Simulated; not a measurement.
# BP (F-43m) under biaxial strain in the (111) plane, part 2 of 2

Wanted: the shifts of the zone-centre modes of BP (F-43m) with strain.

DFT LDA, scalar-relativistic, plane waves, PAW; PAW set soft_1.

So far, highest optical mode at the zone centre (no LO-TO term) (cm⁻¹): step 4 (modes at rest) 821; step 6 (strain 4 %) 802.

## 8. Modes of this member: biaxial strain of -4 % in the (111) plane (continued)

Without the LO-TO term. Patterns of degenerate modes are one choice out of their space. Modes at Γ, with each element's share of the kinetic energy:

```
mode  frequency (cm⁻¹)  symmetry  B %  P %
   1               0.0  acoustic   26   74
   2               0.0  acoustic   26   74
   3               0.0  acoustic   26   74
   4             853.3        A1   74   26
   5             894.1         E   74   26
   6             894.1         E   74   26
```

Transverse modes. Infrared lines, with heights relative to the strongest:

```
position (cm⁻¹)  label  relative intensity
            853     A1                  41
            894      E                 100
```

Without the LO-TO term the lowest optical mode is real, 853 cm⁻¹, and the highest lies at 894.1 cm⁻¹.

Between step 4 and this run (strain -4 %) the value for the highest optical mode at the zone centre (no LO-TO term) moves from 821 cm⁻¹ to 894 cm⁻¹ (+9 %).

## 9. The series together

The members are set side by side, also those not shown above.

Stress is positive in compression; energies are extrapolated to zero smearing, and E0 is that at rest; the axis is the normal of the plane; the edges not held and the atoms are relaxed in each cell. State of the crystal along the series:

```
strain (%)  in-plane stress (GPa)  free strain along [111] (%)  E - E0 (meV/atom)  gap on mesh (eV)  ε∞ along the axis  ε∞ across the axis, mean  ε0 along the axis  ε0 across the axis, mean  largest Born charge in size, a third of the trace (e)
        -4                  22.11                       0.9397              58.08            0.6509              9.524                      9.12               9.79                     9.415                                                 0.8719
        -3                  15.94                       0.6878              31.98            0.8355              9.431                     9.111              9.672                     9.371                                                 0.8144
        -2                  10.21                       0.4478              13.91            0.9752              9.343                      9.12              9.557                     9.346                                                 0.7565
        -1                  4.906                       0.2186              3.407             1.071              9.259                     9.145              9.448                      9.34                                                 0.6984
         0                6.44e-5                            0                  0             1.144              9.184                     9.184              9.349                     9.349                                                 0.6403
         1                 -4.519                      -0.2062               3.26             1.091              9.109                     9.241              9.252                     9.378                                                 0.5822
         2                 -8.668                      -0.4036              12.73             1.039              9.043                     9.312              9.165                     9.423                                                 0.5242
         3                 -12.46                      -0.5914              28.01            0.9904              8.983                     9.396              9.087                     9.484                                                 0.4663
         4                 -15.92                      -0.7702              48.66            0.9466              8.931                     9.496              9.018                     9.561                                                 0.4087
```

Without the LO-TO term; optical modes are counted from below at rest and tracked from member to member by their patterns, and modes that stay within 0.3 cm⁻¹ of each other stand once; labels, where given, are those at rest; the edges not held and the atoms are relaxed in each cell. Optical modes along the series:

```
strain (%)  optical mode 1 T2, doublet (cm⁻¹)  optical mode 2 T2, singlet (cm⁻¹)
        -4                              894.1                              853.3
        -3                              876.5                              843.7
        -2                              858.4                              835.1
        -1                              839.8                              827.5
         0                              820.9                              820.9
         1                              801.7                                815
         2                              782.3                                810
         3                              762.7                              805.6
         4                              743.1                              801.9
```

Value and slope at zero strain of a cubic (a lower polynomial where under five rows exist) through the rows within 2 % of rest. Slopes at rest:

```
                      mode  frequency (cm⁻¹)  shift per percent of strain (cm⁻¹)  shift per GPa of compressive stress (cm⁻¹)
optical mode 1 T2, doublet             820.9                              -19.09                                        4.05
optical mode 2 T2, singlet             820.9                               -6.25                                        1.33
```

## 10. Results

```json
{
 "members": "9",
 "highest optical mode at the zone centre (no LO-TO term), at rest": "820.9 cm⁻¹",
 "biaxial modulus in the (111) plane": "471 GPa",
 "optical mode 1 T2, doublet, shift per percent": "-19.09 cm⁻¹",
 "optical mode 2 T2, singlet, shift per percent": "-6.25 cm⁻¹"
}
```

The stress changes by 4.71 GPa for each percent, a biaxial modulus of 471 GPa in the (111) plane. For each percent the free edge responds with -0.21 %. The strain lowers the symmetry: the level at 820.9 cm⁻¹ splits, into 894.1 and 853.3 cm⁻¹ at -4 %. The fastest shift in the table of slopes is -19.1 cm⁻¹ for each percent (optical mode 1 T2, doublet), or 4.0 cm⁻¹ for each GPa of compressive stress. For small strain, the measured shift of a line that Raman or infrared light can see, divided by its slope, estimates the stress, if the state of stress is of this kind. For infrared-active modes these slopes hold for the transverse lines; longitudinal ones carry the field and shift otherwise. These are harmonic frequencies at zero temperature: anharmonic shifts, linewidths and thermal expansion are left out. The PAW files were made for PBE; the program adapts parts of them to the functional of the run, but their partial waves stay those of PBE, an approximation that was not tested in this session. Only the zone centre was solved, so an instability at another wavevector cannot show here.

Wall times in the study that this comes from, which may hold more runs than are used here (LDA, BP, 2 atoms, k-mesh 12×12×12, cutoff 420 eV), all on 4 threads of Arm Neoverse N1, shared host:

| run | runs | wall time |
| --- | --- | --- |
| cell relaxation | 6 | 10 to 11 s each |
| DFPT phonons | 7 | 22 to 24 s each |

[Logs are printed without paths, hosts, clocks, repeated set-up lines and the standing remarks that a program may print on its own settings, such as how far it seeks lower states.]

[Hosts, paths, dates, database ids (printed as entryN), source tags and the programs' standing remarks are cut or masked in the printed files.]
